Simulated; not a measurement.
# BP (F-43m): Rb_B, q = +1

Aim: the structure, spin and electronic states of Rb_B in BP (F-43m) with charge +1. The model is a cell of 54 host atoms with 1 B taken out and 1 Rb put in.

Main program and level: unnamed code; plane-wave PAW DFT, r2SCAN; relaxation and single points of a defect supercell at fixed charge in a uniform background.

### 1. Starting point

The cell holds 54 atoms: 26 B, 27 P and 1 Rb. Its edges and angles: a = 9.623 Å, b = 9.623 Å, c = 9.623 Å, α = 60.0°, β = 60.0°, γ = 60.0°. It derives from BP (space group F-43m). Nearest the centre at fractional (0.667, 0.333, 0.667): Rb47 at 0.00 Å, P22 at 1.96 Å, P40 at 1.96 Å, P24 at 1.96 Å, P28 at 1.96 Å, B41 at 3.21 Å, B35 at 3.21 Å, B29 at 3.21 Å. The cell carries charge +1.

Structure file:

```xyz
54
Lattice="0.0000 6.8046 6.8046 6.8046 0.0000 6.8046 6.8046 6.8046 0.0000" Properties=species:S:1:pos:R:3 pbc="T T T"
B     0.0000    0.0000    0.0000
P     3.4023    3.4023    3.4023
B     2.2682    2.2682    0.0000
P     5.6705    5.6705    3.4023
B     4.5364    4.5364    0.0000
P     7.9386    7.9386    3.4023
B     2.2682    0.0000    2.2682
P     5.6705    3.4023    5.6705
B     4.5364    2.2682    2.2682
P     7.9386    5.6705    5.6705
B     6.8046    4.5364    2.2682
P    10.2068    7.9386    5.6705
B     4.5364    0.0000    4.5364
P     7.9386    3.4023    7.9386
B     6.8046    2.2682    4.5364
P    10.2068    5.6705    7.9386
B     9.0727    4.5364    4.5364
P    12.4750    7.9386    7.9386
B     0.0000    2.2682    2.2682
P     3.4023    5.6705    5.6705
B     2.2682    4.5364    2.2682
P     5.6705    7.9386    5.6705
B     4.5364    6.8046    2.2682
P     7.9386   10.2068    5.6705
B     2.2682    2.2682    4.5364
P     5.6705    5.6705    7.9386
B     4.5364    4.5364    4.5364
P     7.9386    7.9386    7.9386
B     6.8046    6.8046    4.5364
P    10.2068   10.2068    7.9386
B     4.5364    2.2682    6.8046
P     7.9386    5.6705   10.2068
B     6.8046    4.5364    6.8046
P    10.2068    7.9386   10.2068
B     9.0727    6.8046    6.8046
P    12.4750   10.2068   10.2068
B     0.0000    4.5364    4.5364
P     3.4023    7.9386    7.9386
B     2.2682    6.8046    4.5364
P     5.6705   10.2068    7.9386
B     4.5364    9.0727    4.5364
P     7.9386   12.4750    7.9386
B     2.2682    4.5364    6.8046
P     5.6705    7.9386   10.2068
B     4.5364    6.8046    6.8046
P     7.9386   10.2068   10.2068
Rb    6.8046    9.0727    6.8046
P    10.2068   12.4750   10.2068
B     4.5364    4.5364    9.0727
P     7.9386    7.9386   12.4750
B     6.8046    6.8046    9.0727
P    10.2068   10.2068   12.4750
B     9.0727    9.0727    9.0727
P    12.4750   12.4750   12.4750
```

Known beforehand: the electronic dielectric constant, 9.31, and the static one, 9.42, computed on the host (DFPT, PBEsol, on the r2SCAN cell), and a cell off the functional's own equilibrium shifts the ionic part.

The cell's shortest repeat is 9.6 Å.

Spin is on, and the cell's moment is fixed at 1 μB.

### 2. Relaxing the atoms, r2SCAN

Random displacements of about 0.05 Å break the site symmetry at the start, so that the relaxation can reach a distorted minimum if there is one. Forces are taken on a 2×2×2 shifted mesh. The cell holds 1 electron fewer than the neutral one, with a uniform background that keeps it neutral on the whole. The electron count is odd, so at least one spin is unpaired; this run locks the moment at 1 μB.

Contents of qp1_M1.relax/input.yaml:

```yaml
crystal:
  lattice:
    - [0.0, 2.26818541, 2.26818541]
    - [2.26818541, 0.0, 2.26818541]
    - [2.26818541, 2.26818541, 0.0]
  atoms:
    - { symbol: B, position: [0.0, 0.0, 0.0] }
    - { symbol: P, position: [0.75, 0.75, 0.75] }
  supercell: [3, 3, 3]
  defects: [{ substitution: { at: 46, symbol: Rb } }]
total_charge: 1
basis:
  ecutwfc: 500
  xc_grid: 2
hamiltonian:
  xc: r2scan
  pseudopotentials: { kind: paw, paw: { folder: soft_1 } }
kpoints:
  mp_grid: { grid: [2, 2, 2], shift: [0.5, 0.5, 0.5] }
magnetization:
  spin_polarized: true
  initial_magnetization: 1
  spin_locking: { lock_magnetization: hard }
scf:
  occupations: { method: fixed }
  max_iter: 60
output:
  forces: true
  charged_corrections: { epsilon: 9.31, static_epsilon: 9.42 }
relax:
  f_tol: 0.02
  max_steps: 80
  random_displacement: { amplitude: 0.05, seed: 2131 }
checkpoint:
  write: "../qp1_M1.relax.run"
  compress: false
  write_wavefunctions: true
  write_every: 100000
```

Command:

```
dft run input.yaml --threads 4 --pin off --max-ram 7536MiB --backend cpu --events-out ev --progress --plain --runs-dir out
```

Numbers of over 12 decimals in the logs are rounded to 6 here.

What it wrote:

```text
[... repeated set-up lines and file paths are left out, and long positions are rounded to six places ...]
Warning: This run holds its total moment fixed (magnetization.spin_locking.lock_magnetization: hard) and mixes its density by anderson or broyden (scf.mixing.algorithm, typed or taken by auto). [...]
Engine: dft, aarch64-unknown-linux-gnu
Pseudopotentials: kind: paw
Pseudopotential: B, paw, valence charge 3, recommended cutoff 500 eV (meta_gga), soft_1/B.paw
Pseudopotential: P, paw, valence charge 5, recommended cutoff 500 eV (meta_gga), soft_1/P.paw
Pseudopotential: Rb, paw, valence charge 9, recommended cutoff 500 eV (meta_gga), soft_1/Rb.paw
Functional definition: r2SCAN
  parameter k0 = 0.174
  parameter k1 = 0.065
  parameter a1 = 4.9479
  exchange = r2scan_x(k0 = k0, k1 = k1, a1 = a1)
  correlation = r2scan_c
Crystal: 54 atoms, lattice volume = 630.129 Å³
Basis set: ecut = 500 eV, 16049 PW (Γ), exchange–correlation on 144×144×144 points (8 copies of the dense FFT grid, shifted against one another)
Bands: 165, of which v1, the nominal top of the filled ones, is band 111 counted from 1 (110 counted from 0)
Symmetry: 1 space group operations
k-points: 4 of 8 (time reversal used)
Non-local potential: B, projectors of the file, l = 0: 2, l = 1: 2, l = 2: 1
Non-local potential: P, projectors of the file, l = 0: 2, l = 1: 2, l = 2: 1
Non-local potential: Rb, projectors of the file, l = 0: 3, l = 1: 2, l = 2: 2
PAW form: soft (Blöchl's): semilocal exchange-correlation on the pseudo side does not see the compensation charge
PAW frozen core: B, regenerated for the run's functional (the file was generated under x = pbe(κ = 0.804, μ = 0.219515), c = pbe(β = 0.066725))
PAW frozen core: P, regenerated for the run's functional (the file was generated under x = pbe(κ = 0.804, μ = 0.219515), c = pbe(β = 0.066725))
PAW frozen core: Rb, regenerated for the run's functional (the file was generated under x = pbe(κ = 0.804, μ = 0.219515), c = pbe(β = 0.066725))
PAW one-centre angular grid: B, 302 points (default); XC on 223 of its mesh's 2233 points in the sphere
PAW one-centre angular grid: P, 302 points (default); XC on 160 Gauss nodes
PAW one-centre angular grid: Rb, 302 points (default); XC on 160 Gauss nodes
Initial density: superposition of atomic densities (chi_scale 0.1, normalization cell, long waves kept (reshape's long-wave potential 0.07 eV rms))
Starting moments: Σ|m| = 1 μB on 54 of 54 sites
Initial wavefunctions: pseudopotential atomic-orbital guess
Functional: x = r2scan, c = r2scan; τ floored in thin density (d = 2e-4 eV/Å³)
SCF iter   1: F=—  HF=-27865.239661 eV  |F-HF|=—  |Δ(HF+E_count)|=         —  Δρ=4.19e-2 (↑4.19e-2 ↓4.11e-2)  dr2=6.05e1  dr2_τ=1.36e0  dr2_m=1.19e-2  M=1.000 μB ∫|m|=1.000 μB  β_m=1.20  ethr=3.10e-3  ⟨swp⟩=6.2  Hψ=5428  notcnv=0  defer=408
preconditioner: auto → Resta (q_TF=auto, 2.291 Å⁻¹)  ε∞=4.5  [insulator: Δε(μ)=0.052 eV  Ē_g=11.721 eV  n_scr=136 (ndim 8)  ℏωp=21.9 eV  f_vac=0.000  ε∞_Penn≈4.5]
spin=Collinear: Resta preconditioning applied to the charge; magnetization (m = ρ↑ − ρ↓) channel mixes plain (no charge-response kernel on spin).
SCF iter   2: F=—  HF=-27857.534960 eV  |F-HF|=—  |Δ(HF+E_count)|=    7.70e0  Δρ=2.91e-2 (↑2.89e-2 ↓2.91e-2)  dr2=2.29e1  dr2_τ=5.99e-2  dr2_m=1.01e-2  M=1.000 μB ∫|m|=1.105 μB  β_m=1.20  ethr=3.10e-3  ⟨swp⟩=3.8  Hψ=2252  notcnv=0  defer=416  κ⁻¹=1.0e0(r=1)
SCF iter   3: F=—  HF=-27854.573270 eV  |F-HF|=—  |Δ(HF+E_count)|=    2.96e0  Δρ=1.40e-2 (↑1.40e-2 ↓1.38e-2)  dr2=4.56e0  dr2_τ=1.76e-2  dr2_m=5.95e-3  M=1.000 μB ∫|m|=1.218 μB  β_m=1.20  ethr=3.10e-3  ⟨swp⟩=3.1  Hψ=1840  notcnv=0  defer=419  κ⁻¹=8.9e-2(r=2)
SCF iter   4: F=—  HF=-27854.228836 eV  |F-HF|=—  |Δ(HF+E_count)|=   3.44e-1  Δρ=5.22e-3 (↑5.19e-3 ↓5.22e-3)  dr2=7.20e-1  dr2_τ=2.30e-3  dr2_m=1.76e-3  M=1.000 μB ∫|m|=1.197 μB  β_m=1.20  ethr=2.07e-3  ⟨swp⟩=3.0  Hψ=2140  notcnv=0  defer=418  κ⁻¹=1.0e-2(r=3)
SCF iter   5: F=—  HF=-27854.212138 eV  |F-HF|=—  |Δ(HF+E_count)|=   1.67e-2  Δρ=2.02e-3 (↑2.02e-3 ↓1.99e-3)  dr2=1.11e-1  dr2_τ=3.68e-4  dr2_m=5.15e-4  M=1.000 μB ∫|m|=1.223 μB  β_m=1.20  ethr=3.26e-4  ⟨swp⟩=3.0  Hψ=1827  notcnv=0  defer=420  κ⁻¹=2.2e-3(r=4)
SCF iter   6: F=—  HF=-27854.219376 eV  |F-HF|=—  |Δ(HF+E_count)|=   7.24e-3  Δρ=7.75e-4 (↑7.75e-4 ↓7.49e-4)  dr2=1.23e-2  dr2_τ=1.76e-4  dr2_m=1.23e-4  M=1.000 μB ∫|m|=1.269 μB  β_m=1.20  ethr=5.01e-5  ⟨swp⟩=3.0  Hψ=1949  notcnv=0  defer=420  κ⁻¹=4.1e-4(r=5)
SCF iter   7: F=—  HF=-27854.222665 eV  |F-HF|=—  |Δ(HF+E_count)|=   3.29e-3  Δρ=4.48e-4 (↑4.48e-4 ↓4.48e-4)  dr2=2.46e-3  dr2_τ=7.16e-5  dr2_m=4.33e-5  M=1.000 μB ∫|m|=1.283 μB  β_m=1.20  ethr=5.56e-6  ⟨swp⟩=3.0  Hψ=1835  notcnv=0  defer=420  κ⁻¹=4.6e-5(r=6)
SCF iter   8: F=—  HF=-27854.223956 eV  |F-HF|=—  |Δ(HF+E_count)|=   1.29e-3  Δρ=2.20e-4 (↑2.20e-4 ↓2.16e-4)  dr2=5.77e-4  dr2_τ=1.46e-5  dr2_m=1.63e-5  M=1.000 μB ∫|m|=1.285 μB  β_m=1.20  ethr=1.11e-6  ⟨swp⟩=2.5  Hψ=2124  notcnv=0  defer=420  κ⁻¹=1.1e-5(r=7)
SCF iter   9: F=—  HF=-27854.224504 eV  |F-HF|=—  |Δ(HF+E_count)|=   5.48e-4  Δρ=6.86e-5 (↑6.86e-5 ↓5.60e-5)  dr2=5.31e-5  dr2_τ=5.45e-7  dr2_m=7.47e-6  M=1.000 μB ∫|m|=1.293 μB  β_m=1.20  ethr=2.61e-7  ⟨swp⟩=3.0  Hψ=1839  notcnv=0  defer=420  κ⁻¹=1.6e-6(r=8)
SCF iter  10: F=—  HF=-27854.224585 eV  |F-HF|=—  |Δ(HF+E_count)|=   8.10e-5  Δρ=3.54e-5 (↑3.54e-5 ↓3.12e-5)  dr2=1.02e-5  dr2_τ=2.56e-7  dr2_m=3.77e-6  M=1.000 μB ∫|m|=1.300 μB  β_m=1.20  ethr=4.52e-9  ⟨swp⟩=7.0  Hψ=4996  notcnv=0  κ⁻¹=5.5e-7(r=8)
SCF iter  11: F=—  HF=-27854.224621 eV  |F-HF|=—  |Δ(HF+E_count)|=   3.65e-5  Δρ=2.50e-5 (↑2.50e-5 ↓2.17e-5)  dr2=3.69e-6  dr2_τ=1.32e-7  dr2_m=2.07e-6  M=1.000 μB ∫|m|=1.305 μB  β_m=1.20  ethr=4.52e-9  ⟨swp⟩=6.2  Hψ=4918  notcnv=0  κ⁻¹=5.1e-7(r=8)
SCF iter  12: F=—  HF=-27854.224648 eV  |F-HF|=—  |Δ(HF+E_count)|=   2.63e-5  Δρ=1.79e-5 (↑1.79e-5 ↓1.53e-5)  dr2=1.87e-6  dr2_τ=4.91e-8  dr2_m=1.04e-6  M=1.000 μB ∫|m|=1.310 μB  β_m=1.20  ethr=1.67e-9  ⟨swp⟩=6.0  Hψ=4910  notcnv=0  κ⁻¹=9.5e-7(r=8)
SCF iter  13: F=—  HF=-27854.224665 eV  |F-HF|=—  |Δ(HF+E_count)|=   1.71e-5  Δρ=1.15e-5 (↑1.15e-5 ↓9.84e-6)  dr2=9.41e-7  dr2_τ=1.57e-8  dr2_m=3.83e-7  M=1.000 μB ∫|m|=1.315 μB  β_m=1.20  ethr=8.47e-10  ⟨swp⟩=6.0  Hψ=4901  notcnv=0  κ⁻¹=2.0e-6(r=8)
SCF iter  14: F=—  HF=-27854.224673 eV  |F-HF|=—  |Δ(HF+E_count)|=   8.06e-6  Δρ=5.22e-6 (↑5.22e-6 ↓4.82e-6)  dr2=2.58e-7  dr2_τ=5.41e-9  dr2_m=6.63e-8  M=1.000 μB ∫|m|=1.320 μB  β_m=1.20  ethr=4.26e-10  ⟨swp⟩=6.0  Hψ=4905  notcnv=0  κ⁻¹=8.3e-6(r=8)
[...]
SCF iter   2: F=—  HF=-27871.822550 eV  |F-HF|=—  |Δ(HF+E_count)|=   9.50e-5  Δρ=4.70e-5 (↑4.70e-5 ↓4.63e-5)  dr2=5.44e-5  dr2_τ=1.10e-7  dr2_m=4.60e-8  M=1.000 μB ∫|m|=1.640 μB  β_m=1.20  ethr=6.44e-8  ⟨swp⟩=2.0  Hψ=2268  notcnv=0  defer=419  κ⁻¹=1.0e0(r=1)
SCF iter   3: F=—  HF=-27871.822317 eV  |F-HF|=—  |Δ(HF+E_count)|=   2.33e-4  Δρ=2.73e-5 (↑2.73e-5 ↓2.71e-5)  dr2=1.35e-5  dr2_τ=2.74e-8  dr2_m=3.69e-9  M=1.000 μB ∫|m|=1.640 μB  β_m=1.20  ethr=2.46e-8  ⟨swp⟩=2.9  Hψ=1712  notcnv=0  defer=419  κ⁻¹=1.5e-1(r=2)
SCF iter   4: F=—  HF=-27871.822317 eV  |F-HF|=—  |Δ(HF+E_count)|=   1.56e-7  Δρ=1.26e-5 (↑1.24e-5 ↓1.26e-5)  dr2=2.71e-6  dr2_τ=6.03e-9  dr2_m=1.82e-9  M=1.000 μB ∫|m|=1.640 μB  β_m=1.20  ethr=6.12e-9  ⟨swp⟩=2.0  Hψ=1584  notcnv=0  defer=419  κ⁻¹=1.1e-2(r=3)
SCF iter   5: F=—  HF=-27871.822317 eV  |F-HF|=—  |Δ(HF+E_count)|=   2.87e-7  Δρ=3.14e-6 (↑3.14e-6 ↓3.09e-6)  dr2=2.06e-7  dr2_τ=7.29e-10  dr2_m=8.31e-10  M=1.000 μB ∫|m|=1.640 μB  β_m=1.20  ethr=1.23e-9  ⟨swp⟩=2.2  Hψ=1650  notcnv=0  defer=419  κ⁻¹=4.0e-4(r=4)
SCF iter   6: F=—  HF=-27871.822317 eV  |F-HF|=—  |Δ(HF+E_count)|=   3.37e-8  Δρ=1.37e-6 (↑1.28e-6 ↓1.37e-6)  dr2=3.47e-8  dr2_τ=2.82e-10  dr2_m=6.08e-10  M=1.000 μB ∫|m|=1.640 μB  β_m=1.20  ethr=4.52e-11  ⟨swp⟩=5.0  Hψ=3732  notcnv=0  κ⁻¹=1.6e-4(r=5)
SCF iter   7: F=-27871.822317 eV  HF=-27871.822317 eV  |F-HF|=1.86e-9  |Δ(HF+E_count)|=   1.40e-8  Δρ=5.86e-7 (↑5.67e-7 ↓5.86e-7)  dr2=7.20e-9  dr2_τ=5.42e-11  dr2_m=9.66e-11  M=1.000 μB ∫|m|=1.640 μB  ethr=1.57e-11  ⟨swp⟩=4.0  Hψ=3137  notcnv=0
SCF 11 converged in 7 iterations: F = -27871.822317 eV  dr2 = 7.20e-9
relax step  11: F+E_penalty+E_count = -27871.82231701 eV  Δ(F+E_penalty+E_count) = -1.401e-4 eV  max|allowed force component| = 7.374e-3 eV/Å  Δτ_max = 0.0034 Å  (7 SCF iters, accepted)
NSCF: frozen V_eff on 4 k-points
the band table was solved once a step of the walk had ended and its energy, with any forces and stress, was formed, with the checks that follow a solve (7964 applications of the Hamiltonian). They found nothing against the state; [...]
iter 1 solved again at ethr=3.27e-12 eV; its pass at ethr=3.10e-3 eV (dr2=7.22e-9 eV) is discarded
SCF iter   1: F=—  HF=-27871.822317 eV  |F-HF|=—  |Δ(HF+E_count)|=         —  Δρ=5.86e-7 (↑5.67e-7 ↓5.86e-7)  dr2=7.22e-9  dr2_τ=5.41e-11  dr2_m=9.67e-11  M=1.000 μB ∫|m|=1.640 μB  β_m=1.20  ethr=3.27e-12  ⟨swp⟩=1.0  Hψ=3672  notcnv=0
SCF iter   2: F=-27871.822317 eV  HF=-27871.822317 eV  |F-HF|=1.35e-9  |Δ(HF+E_count)|=   1.62e-9  Δρ=4.33e-7 (↑4.27e-7 ↓4.33e-7)  dr2=3.96e-9  dr2_τ=2.45e-11  dr2_m=8.31e-12  M=1.000 μB ∫|m|=1.640 μB  ethr=3.27e-12  ⟨swp⟩=3.0  Hψ=2258  notcnv=0
SCF 12 converged in 2 iterations: F = -27871.822317 eV  dr2 = 3.96e-9
NSCF: frozen V_eff on 4 k-points
the band table was solved once a step of the walk had ended and its energy, with any forces and stress, was formed, with the checks that follow a solve (4898 applications of the Hamiltonian). They found nothing against the state; [...]
SCF converged after 2 iterations
Stability not checked: this state was not tested for a lower state beside it, because the mixer in use, unlike msr1, does not test its closes by its own steps (another_mixer; see scf.mixing.algorithm and scf.lower_state_search)
Magnetization: 1.0000 μB (111.0000 up, 110.0000 down)
Absolute magnetization: 1.6444 μB (∫|ρ↑−ρ↓|, with the PAW one-centre terms)
Spin contamination: 0.1553 ħ² per cell (⟨S²⟩ above its minimum at these occupations)
Per-site moments (μB) at R_I (Å): [(0.000389175, 0.807262), (0.00385633, 0.808372), (0.000608054, 0.807204), [... 51 left out ...]
Free energy (F): -27871.822317 eV
Harris-Foulkes:  -27871.822317 eV  (|F-HF|=1.35e-9)
Internal energy: -27871.822317 eV  (E = F + TS)
E sigma→0 (E₀):  -27871.822317 eV
Fermi energy:    10.270545 (↑ 10.294202, ↓ 9.950816) eV
--- Per-component energies (eV) ---
  E_band       = 527.708256
  E_kinetic    = 3410.682352
  E_local      = -1984.767013  (includes V_loc(G=0)·N_el)
  E_nonlocal   = 1231.300806
  E_hartree    = 546.447353
  E_xc         = -2827.879235
  E_vxc        = -3045.536956  (∫ρ·V_xc dr)
  E_paw        = -19992.514910  (= ΣΔE_a)
  E_vpaw       = -316.180618  (= ΣTr[D̂ρ^β])
  E_aug_tail   = -0.000002  (compensation charges beyond the density's cutoff)
  E_vtau       = 139.314924  (kinetic-family band-sum trace: ∫τ·v_τ [+ j·A + Jᵃ·Aᵃ] dr)
  E_ewald      = -8252.012501
  E_core_change = -3.079166  (= ΣΔE_core)
  E_smearing   = -0.000000  (= −TS)
  E_closure    = 0.000000  (closes the sum)
  E_deformation_potential = 16.797266  (in the stress; not in F)
  Σ components = -27871.822317   (vs F -27871.822317, Δ=0.00e0)
--- Forces (eV/Å), atoms counted from 1 ---
  atom   1  B     -0.00038996     0.00065047     0.00094580
  atom   2  P     -0.00007275     0.00018790    -0.00206340
  [... 19 atoms left out ...]
  atom  22  P      0.00057902    -0.00118441     0.00192764
  [... 1 atom left out ...]
  atom  24  P     -0.00178833     0.00001732     0.00336663
  atom  25  B      0.00060484     0.00139551    -0.00054947
  [... 2 atoms left out ...]
  atom  28  P     -0.00225809     0.00124750     0.00130596
  atom  29  B      0.00097037     0.00115482     0.00224212
  [... 5 atoms left out ...]
  atom  35  B      0.00372499    -0.00252204     0.00481337
  [... 4 atoms left out ...]
  atom  40  P      0.00728370    -0.00249872     0.00269951
  atom  41  B      0.00124511    -0.00432161     0.00034086
  [... 3 atoms left out ...]
  atom  45  B      0.00216203     0.00260948     0.00013585
  [... 1 atom left out ...]
  atom  47  Rb    -0.00323268     0.00476702     0.00024956
  [... 7 atoms left out ...]
  max |Σ_I F_I| component: 1.20e-3 eV/Å
--- Charged-cell corrections in eV (Makov–Payne, q = +1.000 e, ε = 9.420) ---
  F (periodic)     = -27871.822317  (uncorrected; the corrections below are reported, never added to it)
  E_corr1          = +0.257494  (monopole, q²α_M/2εL)
  F Makov-Payne    = -27871.564823  (F + E_corr1; no measured alignment; for a localised charge, not one spread in a band: unchecked)
  no potential alignment in this run, which stands beside a crystal: run the host's input off dft write-host-input, and read the two finished runs by dft place-levels (neither reads a slab, a wire or a sheet, whose cell leaves a vacuum)
--- Band table (eV; the first three rows and the last of 8) ---
  k-point 0 ↑: bands = ["-18.1705", "-6.8157", "-5.8628", "-5.4269", [... 157 left out ...] "15.8670", "16.4325", "16.6714", "16.7014"]
  k-point 1 ↑: bands = ["-18.1705", "-6.5709", "-6.1179", "-5.7845", [... 157 left out ...] "15.9062", "15.9517", "16.0428", "16.1219"]
  [... further k-points left out ...]
--- Relaxed structure (11 steps of the walk, 11 accepted, 0 SCFs on fresh bases) ---
  F+E_penalty+E_count = -27871.82231701 eV   max|allowed force component| = 7.374e-3 eV/Å
  atoms:
    - { symbol: B, position: [0.000281, -0.000280, 0.000533] }
    - { symbol: P, position: [0.251138, 0.249648, 0.249850] }
    [... 19 atoms left out ...]
    - { symbol: P, position: [0.549286, 0.218181, 0.552036] }
    [... 1 atom left out ...]
    - { symbol: P, position: [0.554139, 0.222761, 1.001681] }
    - { symbol: B, position: [0.327231, 0.336251, 0.000549] }
    [... 2 atoms left out ...]
    - { symbol: P, position: [0.553927, 0.668428, 0.556418] }
    - { symbol: B, position: [0.325872, 0.336396, 0.670143] }
    [... 5 atoms left out ...]
    - { symbol: B, position: [0.327191, 0.666814, 0.670005] }
    [... 4 atoms left out ...]
    - { symbol: P, position: [0.996323, 0.223687, 0.557561] }
    - { symbol: B, position: [0.668524, -0.005492, 0.669229] }
    [... 3 atoms left out ...]
    - { symbol: B, position: [0.668444, 0.335440, 0.328295] }
    [... 1 atom left out ...]
    - { symbol: Rb, position: [0.660838, 0.330877, 0.663914] }
    [... 7 atoms left out ...]
```

Run time: 11 min. Hardware: 4 threads of Arm Neoverse V1, shared host; peak memory 3.6 GiB.

Step by step:

```
step  energy less that of the first step (eV)  largest force component (eV/Å)
   1                                   0.0000                          9.5765
   2                                  -9.4885                          6.4046
   3                                 -14.2259                          3.4565
   4                                 -16.7158                          1.6335
   5                                 -17.5430                          0.3086
   6                                 -17.5769                          0.2696
   7                                 -17.5946                          0.1092
   8                                 -17.5959                          0.0980
   9                                 -17.5975                          0.0190
  10                                 -17.5975                          0.0190
  11                                 -17.5976                          0.0074
```

The atoms that moved most (Å, from the sites as typed, ahead of the random displacement, the mean shift of all atoms taken out):

```csv
atom,dx,dy,dz,length
P22,-0.430,-0.443,-0.444,0.761
P28,0.395,-0.382,0.383,0.670
P24,0.392,0.381,-0.380,0.666
P40,-0.355,0.368,0.367,0.629
Rb47,-0.036,-0.057,-0.053,0.086
B29,0.044,-0.026,-0.026,0.057
B35,0.023,-0.018,-0.037,0.047
B25,0.023,-0.036,-0.018,0.047
```

The largest force component ends at 0.0074 eV/Å, within the tolerance of 0.02 eV/Å. The energy fell by 17.60 eV, counted from the randomly displaced start.

Neighbours of Rb47 at the end:

```
atom  distance (Å)
 P40         2.637
 P22         2.641
 P28         2.654
 P24         2.655
 B29         3.168
 B45         3.172
 B41         3.176
 B35         3.223
 B25         3.226
 B51         3.231
 B37         3.237
  B9         3.242
  B5         3.246
```

(Part 1 of 2 ends here.)

[Logs are printed without paths, hosts, clocks, repeated set-up lines and the standing remarks that a program may print on its own settings, such as how far it seeks lower states.]

[Hosts, paths, dates, database ids (printed as entryN), source tags and the programs' standing remarks are cut or masked in the printed files.]

[A defect's name tells the site on which it was built; relaxed atoms can leave that site.]

[For some hosts the program warned that the k-mesh of the response run may be too coarse for force constants and the static dielectric constant; such warnings are not shown here.]
